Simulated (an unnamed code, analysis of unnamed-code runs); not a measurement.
**Spin states of V_Na in Na2WO4 (Fd-3m)**

Aim: which arrangement of moments on the neighbours of V_Na in Na2WO4 (Fd-3m) lies lowest at charge 0? Model: a cell of 56 host atoms with 1 Na taken out, one relaxed structure.

Main program and level: unnamed code; plane-wave PAW DFT, PBEsol; single point of a defect supercell from a chosen pattern of moments, total moment held; PAW set soft_1.

**1. The starting structure**

The cell holds 55 atoms: 15 Na, 8 W and 32 O. Cell: a = 9.109 Å, b = 9.109 Å, c = 9.109 Å, α = 90.0°, β = 90.0°, γ = 90.0°. It derives from Na2WO4 (space group Fd-3m). Nearest the centre at fractional (0.875, 0.375, 0.625): O46 at 2.51 Å, O54 at 2.52 Å, O42 at 2.52 Å, O27 at 2.52 Å, O38 at 2.52 Å, O28 at 2.52 Å, Na3 at 3.09 Å, Na7 at 3.09 Å.

The cell's shortest repeat is 9.1 Å.

**2. The first start**

Dangling bonds can carry their moments parallel or opposed, and an SCF tends to stay where it starts, so several patterns are tried without symmetry.

Starting moments of +1, −1 or 0 μB sit on O46, O54, O42 and O27; their sum is held.

Contents of signs.q0_M1.pbesol.0/input.yaml:

```yaml
crystal:
  lattice:
    - [9.10882359, 0.0, 0.0]
    - [0.0, 9.10882359, 0.0]
    - [0.0, 0.0, 9.10882359]
  atoms:
    - { symbol: Na, position: [0.11517553991, 0.3703957396, 0.38486236003] }
    - { symbol: Na, position: [0.12420486245, 0.87520601118, 0.87358425239] }
    - { symbol: Na, position: [0.63546831957, 0.3799809974, 0.86454053913] }
    - { symbol: Na, position: [0.62640667812, 0.87520599278, 0.37583360573] }
    - { symbol: Na, position: [0.3753118447, 0.12631374904, 0.37582624177] }
    - { symbol: Na, position: [0.37533264443, 0.62409250799, 0.87358093773] }
    - { symbol: Na, position: [0.88007198332, 0.13538414428, 0.86453562418] }
    - { symbol: Na, position: [0.87051001929, 0.61503417614, 0.3848898226] }
    - { symbol: Na, position: [0.37533463023, 0.37519727118, 0.12470384835] }
    - { symbol: Na, position: [0.37533642582, 0.87521434304, 0.62472868708] }
    - { symbol: Na, position: [0.87528290101, 0.8752027217, 0.12470479928] }
    - { symbol: Na, position: [0.12420231967, 0.12629238114, 0.12467217431] }
    - { symbol: Na, position: [0.11518082011, 0.61505092905, 0.62952419095] }
    - { symbol: Na, position: [0.63545868002, 0.13538334963, 0.61995151067] }
    - { symbol: Na, position: [0.62640925365, 0.62409820195, 0.1246985847] }
    - { symbol: W, position: [0.25900367125, 0.24773450274, 0.75217160937] }
    - { symbol: W, position: [0.25042105888, 0.75031827237, 0.2495756918] }
    - { symbol: W, position: [0.74783032905, 0.247719512, 0.24101267579] }
    - { symbol: W, position: [0.74785546978, 0.75894562285, 0.75219161921] }
    - { symbol: W, position: [0.00280381683, -0.00853246116, 0.49721370975] }
    - { symbol: W, position: [0.00279748687, 0.50266647877, 0.00844728292] }
    - { symbol: W, position: [0.50015417142, 7.590953e-05, -0.00013017305] }
    - { symbol: W, position: [0.49160041459, 0.50269599547, 0.49722264296] }
    - { symbol: O, position: [0.37065274554, 0.1336996651, 0.63771132642] }
    - { symbol: O, position: [0.36394825066, 0.63754956455, 0.13607078183] }
    - { symbol: O, position: [0.86229418825, 0.13366435796, 0.1293880387] }
    - { symbol: O, position: [0.86194563938, 0.65094458082, 0.63814888988], spin: 1.0 }
    - { symbol: O, position: [0.15096963119, 0.3617933248, 0.63811086961] }
    - { symbol: O, position: [0.13762976243, 0.86382289434, 0.13606329017] }
    - { symbol: O, position: [0.63380040552, 0.36218095595, 0.12936180752] }
    - { symbol: O, position: [0.63380908059, 0.87058057558, 0.63772798747] }
    - { symbol: O, position: [0.14098685119, 0.13612363098, 0.86377206775] }
    - { symbol: O, position: [0.13723347358, 0.63709515007, 0.3627829248] }
    - { symbol: O, position: [0.63621726027, 0.13612640093, 0.35902604153] }
    - { symbol: O, position: [0.63626792961, 0.64090745555, 0.86378621101] }
    - { symbol: O, position: [0.37064609085, 0.36219017165, 0.86622067981] }
    - { symbol: O, position: [0.36392590697, 0.86383717291, 0.36235868785] }
    - { symbol: O, position: [0.86188787746, 0.36176431457, 0.34905919618] }
    - { symbol: O, position: [0.86229061095, 0.87060605812, 0.86625152883] }
    - { symbol: O, position: [0.38662453519, 0.11285657945, 0.11337525193] }
    - { symbol: O, position: [0.3799372457, 0.6167379933, 0.61166677415] }
    - { symbol: O, position: [0.88872883633, 0.09948380257, 0.61126320972], spin: 1.0 }
    - { symbol: O, position: [0.88834225835, 0.61670540326, 0.12011237072] }
    - { symbol: O, position: [0.11684261266, 0.3881964773, 0.12008371591] }
    - { symbol: O, position: [0.11685585762, 0.87983973538, 0.61167462951] }
    - { symbol: O, position: [0.599613243, 0.38864667954, 0.61128977283], spin: -1.0 }
    - { symbol: O, position: [0.61294388907, 0.88656208917, 0.11337695391] }
    - { symbol: O, position: [0.11438347181, 0.1095022952, 0.38560910821] }
    - { symbol: O, position: [0.11438768635, 0.61428318185, 0.89043358321] }
    - { symbol: O, position: [0.61336085806, 0.11328643644, 0.88667430779] }
    - { symbol: O, position: [0.60962865651, 0.61429687524, 0.38562619887] }
    - { symbol: O, position: [0.37996614747, 0.38822579455, 0.38317575903] }
    - { symbol: O, position: [0.38666290446, 0.8865649731, 0.88706638568] }
    - { symbol: O, position: [0.88873401379, 0.38861390057, 0.90043467524], spin: 0.0 }
    - { symbol: O, position: [0.88834708489, 0.87981855196, 0.38317095698] }
  host:
    repeats: [1, 1, 1]
    atoms:
      - { symbol: Na, position: [0.125, 0.375, 0.375] }
      - { symbol: Na, position: [0.125, 0.875, 0.875] }
      # ... 54 more atoms of the perfect host
  symmetry: { detect: false }
basis:
  ecutwfc: 420
  xc_grid: 2
hamiltonian:
  xc: pbesol
  pseudopotentials: { kind: paw, paw: { folder: soft_1 }, xc_functional: pbe }
kpoints:
  mp_grid: { grid: [1, 1, 1] }
magnetization:
  spin_polarized: true
  initial_magnetization: 1
  spin_locking: { lock_magnetization: hard }
scf:
  occupations: { method: fermi_dirac, width: 0.01 }
  max_iter: 60
  lower_state_search: "off"
output:
  forces: true
```

Run with:

```
> dft run input.yaml --threads 4 --pin off --max-ram 7536MiB --backend cpu --events-out ev --progress --plain --runs-dir out
```

Numbers of over 12 decimals in the logs are rounded to 6 here.

What it wrote:

```text
[... repeated set-up lines and file paths are left out, and long positions are rounded to six places ...]
Engine: dft, aarch64-unknown-linux-gnu
Pseudopotentials: kind: paw
Pseudopotential: Na, paw, valence charge 9, recommended cutoff 420 eV (normal), soft_1/Na.paw
Pseudopotential: W, paw, valence charge 14, recommended cutoff 420 eV (normal), soft_1/W.paw
Pseudopotential: O, paw, valence charge 6, recommended cutoff 420 eV (normal), soft_1/O.paw
Functional definition: PBEsol
  exchange = pbesol_x
  correlation = pbesol_c
Crystal: 55 atoms, lattice volume = 755.765 Å³
Basis set: ecut = 420 eV, 14771 PW (Γ), exchange–correlation on 128×128×128 points (8 copies of the dense FFT grid, shifted against one another)
Bands: 275, of which v1, the nominal top of the filled ones, is band 220 counted from 1 (219 counted from 0)
Symmetry: 1 space group operations
k-points: 1
Non-local potential: Na, projectors of the file, l = 0: 3, l = 1: 2, l = 2: 1
Non-local potential: W, projectors of the file, l = 0: 3, l = 1: 2, l = 2: 2, l = 3: 1
Non-local potential: O, projectors of the file, l = 0: 2, l = 1: 2, l = 2: 1
PAW form: soft (Blöchl's): semilocal exchange-correlation on the pseudo side does not see the compensation charge
PAW frozen core: Na, regenerated for the run's functional, and the local potential with it (the file was generated under x = pbe(κ = 0.804, μ = 0.219515), c = pbe(β = 0.066725))
PAW frozen core: W, regenerated for the run's functional, and the local potential with it (the file was generated under x = pbe(κ = 0.804, μ = 0.219515), c = pbe(β = 0.066725))
PAW frozen core: O, regenerated for the run's functional, and the local potential with it (the file was generated under x = pbe(κ = 0.804, μ = 0.219515), c = pbe(β = 0.066725))
PAW one-centre angular grid: Na, 110 points (default); XC on 64 Gauss nodes
PAW one-centre angular grid: W, 590 points (default); XC on 64 Gauss nodes
PAW one-centre angular grid: O, 110 points (default); XC on 64 Gauss nodes
Initial density: superposition of atomic densities (chi_scale 0.1, normalization cell, long waves kept (reshape's long-wave potential 0.28 eV rms))
Starting moments: Σ|m| = 3 μB on 3 of 55 sites
Initial wavefunctions: pseudopotential atomic-orbital guess
Functional: x = pbesol(κ = 0.804, μ = 0.123457), c = pbesol(β = 0.046)
SCF iter   1: F=—  HF=-122230.909881 eV  |F-HF|=—  |Δ(HF+E_count)|=         —  Δρ=6.01e-2 (↑6.01e-2 ↓5.92e-2)  dr2=1.74e2  dr2_m=1.15e0  M=1.000 μB ∫|m|=1.525 μB  β_m=0.30  ethr=3.10e-3  ⟨swp⟩=6.0  Hψ=1943  notcnv=0
preconditioner: auto → Resta (q_TF=auto, 2.492 Å⁻¹)  ε∞=3.7  [insulator: Δε(μ)=0.154 eV  Ē_g=13.066 eV  σ=0.010 eV  W_gap=1.00  n_scr=202 (ndim 8)  ℏωp=21.6 eV  f_vac=0.012  D(μ)=0.09/eV (n_scr^D=0)  ε∞_Penn≈3.7]
spin=Collinear: Resta preconditioning applied to the charge; magnetization (m = ρ↑ − ρ↓) channel mixes plain (no charge-response kernel on spin).
SCF iter   2: F=—  HF=-122196.376751 eV  |F-HF|=—  |Δ(HF+E_count)|=    3.45e1  Δρ=3.62e-2 (↑3.26e-2 ↓3.62e-2)  dr2=4.96e1  dr2_m=1.23e0  M=1.000 μB ∫|m|=1.615 μB  β_m=0.30  ethr=3.10e-3  ⟨swp⟩=3.0  Hψ=1000  notcnv=0  defer=100
SCF iter   3: F=—  HF=-122183.997194 eV  |F-HF|=—  |Δ(HF+E_count)|=    1.24e1  Δρ=1.97e-2 (↑1.97e-2 ↓1.93e-2)  dr2=1.12e1  dr2_m=3.76e-1  M=1.000 μB ∫|m|=1.537 μB  β_m=0.30  ethr=3.10e-3  ⟨swp⟩=6.5  Hψ=1444  notcnv=0  defer=96
SCF iter   4: F=—  HF=-122181.807972 eV  |F-HF|=—  |Δ(HF+E_count)|=    2.19e0  Δρ=1.61e-2 (↑1.12e-2 ↓1.61e-2)  dr2=4.49e0  dr2_m=5.46e-1  M=1.000 μB ∫|m|=1.470 μB  β_m=0.30  ethr=2.55e-3  ⟨swp⟩=4.0  Hψ=677  notcnv=0  defer=96
SCF iter   5: F=—  HF=-122180.746036 eV  |F-HF|=—  |Δ(HF+E_count)|=    1.06e0  Δρ=1.27e-2 (↑8.96e-3 ↓1.27e-2)  dr2=2.51e0  dr2_m=3.48e-1  M=1.000 μB ∫|m|=1.417 μB  β_m=0.30  ethr=1.02e-3  ⟨swp⟩=5.0  Hψ=998  notcnv=0  defer=96
[...]
SCF iter  16: F=—  HF=-122180.517289 eV  |F-HF|=—  |Δ(HF+E_count)|=   1.16e-6  Δρ=5.00e-5 (↑1.80e-5 ↓5.00e-5)  dr2=3.56e-5  dr2_m=3.51e-6  M=1.000 μB ∫|m|=1.225 μB  β_m=0.43  ethr=2.78e-8  ⟨swp⟩=2.0  Hψ=624  notcnv=0  defer=91
SCF iter  17: F=—  HF=-122180.519003 eV  |F-HF|=—  |Δ(HF+E_count)|=   1.71e-3  Δρ=2.97e-5 (↑1.28e-5 ↓2.97e-5)  dr2=1.22e-5  dr2_m=1.30e-6  M=1.000 μB ∫|m|=1.225 μB  β_m=0.45  ethr=8.10e-9  ⟨swp⟩=2.0  Hψ=664  notcnv=0  defer=91
SCF iter  18: F=—  HF=-122180.519007 eV  |F-HF|=—  |Δ(HF+E_count)|=   3.96e-6  Δρ=1.42e-5 (↑8.17e-6 ↓1.42e-5)  dr2=3.88e-6  dr2_m=2.59e-7  M=1.000 μB ∫|m|=1.225 μB  β_m=0.48  ethr=2.77e-9  ⟨swp⟩=2.0  Hψ=620  notcnv=0  defer=91
SCF iter  19: F=—  HF=-122180.519010 eV  |F-HF|=—  |Δ(HF+E_count)|=   2.77e-6  Δρ=1.31e-5 (↑5.08e-6 ↓1.31e-5)  dr2=2.39e-6  dr2_m=2.65e-7  M=1.000 μB ∫|m|=1.225 μB  β_m=0.45  ethr=8.84e-10  ⟨swp⟩=2.0  Hψ=649  notcnv=0  defer=91
SCF iter  20: F=—  HF=-122180.519011 eV  |F-HF|=—  |Δ(HF+E_count)|=   1.24e-6  Δρ=3.35e-6 (↑2.47e-6 ↓3.35e-6)  dr2=2.50e-7  dr2_m=2.04e-8  M=1.000 μB ∫|m|=1.225 μB  β_m=0.49  ethr=5.44e-10  ⟨swp⟩=2.0  Hψ=648  notcnv=0  defer=91
SCF iter  21: F=—  HF=-122180.519012 eV  |F-HF|=—  |Δ(HF+E_count)|=   3.05e-7  Δρ=4.55e-6 (↑1.52e-6 ↓4.55e-6)  dr2=2.63e-7  dr2_m=2.98e-8  M=1.000 μB ∫|m|=1.225 μB  β_m=0.45  ethr=2.28e-11  ⟨swp⟩=4.0  Hψ=1249  notcnv=0
SCF iter  22: F=—  HF=-122180.519012 eV  |F-HF|=—  |Δ(HF+E_count)|=   2.18e-8  Δρ=3.92e-6 (↑1.23e-6 ↓3.92e-6)  dr2=1.91e-7  dr2_m=2.20e-8  M=1.000 μB ∫|m|=1.225 μB  β_m=0.38  ethr=5.68e-11  ⟨swp⟩=2.0  Hψ=655  notcnv=0  defer=91
SCF iter  23: F=-122180.519012 eV  HF=-122180.519012 eV  |F-HF|=4.29e-9  |Δ(HF+E_count)|=   4.29e-8  Δρ=1.32e-6 (↑7.65e-7 ↓1.32e-6)  dr2=3.16e-8  dr2_m=1.93e-9  M=1.000 μB ∫|m|=1.225 μB  ethr=2.28e-11  ⟨swp⟩=2.0  Hψ=1278  notcnv=0
SCF 1 converged in 23 iterations: F = -122180.519012 eV  dr2 = 3.16e-8
[...]
SCF converged after 23 iterations
Stability checked in part: among states of this total moment the steps that led to this state did not find it unstable. No probe was made; neither looks for a lower state of another moment (fixed_total_moment; see scf.lower_state_search)
Magnetization: 1.0000 μB (220.0000 up, 219.0000 down)
Absolute magnetization: 1.2253 μB (∫|ρ↑−ρ↓|, with the PAW one-centre terms)
Spin contamination: 0.0009 ħ² per cell (⟨S²⟩ above its minimum at these occupations)
Per-site moments (μB) at R_I (Å): [(-3.1837817336823094e-5, 0.961554), (-2.992403011764866e-5, 0.983087), (-3.23041166553943e-5, 0.961603), [... 52 left out ...]
Free energy (F): -122180.519012 eV
Harris-Foulkes:  -122180.519012 eV  (|F-HF|=4.29e-9)
Internal energy: -122180.503081 eV  (E = F + TS)
E sigma→0 (E₀):  -122180.511046 eV
Entropy (-TS):   -0.015931 eV (-0.290 meV/atom)
Fermi energy:    4.061700 (↑ 6.526604, ↓ 4.061700) eV
--- Per-component energies (eV) ---
  E_band       = -5773.996015
  E_kinetic    = 10407.144014
  E_local      = -41931.365828  (includes V_loc(G=0)·N_el)
  E_nonlocal   = 5695.024066
  E_hartree    = 14818.629651
  E_xc         = -4914.817888
  E_vxc        = -5427.291016  (∫ρ·V_xc dr)
  E_paw        = -76877.536458  (= ΣΔE_a)
  E_vpaw       = -4154.792424  (= ΣTr[D̂ρ^β])
  E_aug_tail   = 0.026986  (compensation charges beyond the density's cutoff)
  E_ewald      = -29381.332106
  E_core_change = 3.724483  (= ΣΔE_core)
  E_smearing   = -0.015931  (= −TS)
  E_closure    = 0.000000  (closes the sum)
  Σ components = -122180.519012   (vs F -122180.519012, Δ=0.00e0)
--- Forces (eV/Å), atoms counted from 1 ---
  atom   1  Na    -0.00045483    -0.00006659    -0.00025373
  atom   2  Na    -0.00041742    -0.00001307     0.00040101
  atom   3  Na    -0.00010187     0.00122125     0.00074342
  [... 3 atoms left out ...]
  atom   7  Na     0.00123011    -0.00077322     0.00070760
  atom   8  Na     0.00013661     0.00001069    -0.00007445
  [... 5 atoms left out ...]
  atom  14  Na    -0.00010180    -0.00048914    -0.00130719
  [... 12 atoms left out ...]
  atom  27  O     -0.00088894    -0.00013030    -0.00008764
  atom  28  O      0.00217808    -0.00201610     0.00233963
  [... 9 atoms left out ...]
  atom  38  O     -0.00079483    -0.00043874    -0.00117642
  [... 3 atoms left out ...]
  atom  42  O     -0.00035277     0.00042153     0.00092151
  [... 3 atoms left out ...]
  atom  46  O      0.00102321    -0.00104012     0.00114419
  [... 7 atoms left out ...]
  atom  54  O     -0.00130188    -0.00087741    -0.00152669
  [... 1 atom left out ...]
  max |Σ_I F_I| component: 1.29e-4 eV/Å
```

Run time: 22 s. Hardware: 4 threads of Arm Neoverse V1, shared host; peak memory 1.4 GiB.

In the SCF lines HF is the Harris–Foulkes energy and dr2 the Hartree energy of the density residual, in eV; the loop may stop once dr2 is under the threshold and the program's other checks hold. Hψ counts applications of the Hamiltonian.

**3. All starts**

The runs differ in the starting moments and the total held.

| functional | start | total (μB) | E = F + TS over the lowest (eV) | O46 | O54 | O42 | O27 | ∫\|m\| (μB) |
| --- | --- | --- | --- | --- | --- | --- | --- | --- |
| PBEsol | -1 0 1 1 | 1 | 0.000 | 0.04 | 0.04 | 0.04 | 0.04 | 1.23 |
| PBEsol | 0 0 0 1 | 1 | 0.000 | 0.04 | 0.04 | 0.04 | 0.04 | 1.23 |
| PBEsol | 1 -1 1 0 | 1 | 0.000 | 0.04 | 0.04 | 0.04 | 0.04 | 1.23 |
| PBEsol | 1 1 1 0 | 3 | 4.972 | 0.07 | 0.07 | 0.07 | 0.07 | 3.15 |
| PBEsol | 0 1 1 1 | 3 | 4.972 | 0.07 | 0.07 | 0.07 | 0.07 | 3.15 |
| PBEsol | 1 0 0 0 | 1 | 0.000 | 0.04 | 0.04 | 0.04 | 0.04 | 1.23 |

**4. Results**

- lowest total moment (PBEsol): 1 μB
- next total moment (PBEsol): 3 μB, 4.972 eV higher

What this shows: Under PBEsol the 6 starts end in 2 distinct energies; a total of 1 μB lies lowest, 4.972 eV under 3 μB. In the lowest state the spheres of these neighbours hold 0.16 of the 1 μB, so most of the spin lies outside them or farther off. All runs stand on the structure relaxed at a total moment of 1 μB, which favours that state; relaxing each could change the order of states within some tenths of an eV. The smearing term reaches 16 meV, since levels at the Fermi energy are partly filled, so differences of that size aren't settled. Keep in mind: sampling at the zone centre alone can move energies of charged and open-shell states by tenths of an eV or more in cells of this size; PBEsol makes the gap too small and tends to spread out bound carriers; spin–orbit coupling, which can matter with heavy atoms, is left out.

[Logs are printed without paths, hosts, clocks, repeated set-up lines and the standing remarks that a program may print on its own settings, such as how far it seeks lower states.]

[Hosts, paths, dates, database ids (printed as entryN), source tags and the programs' standing remarks are cut or masked in the printed files.]

[For some hosts the program warned that the k-mesh of the response run may be too coarse for force constants and the static dielectric constant; such warnings are not shown here.]
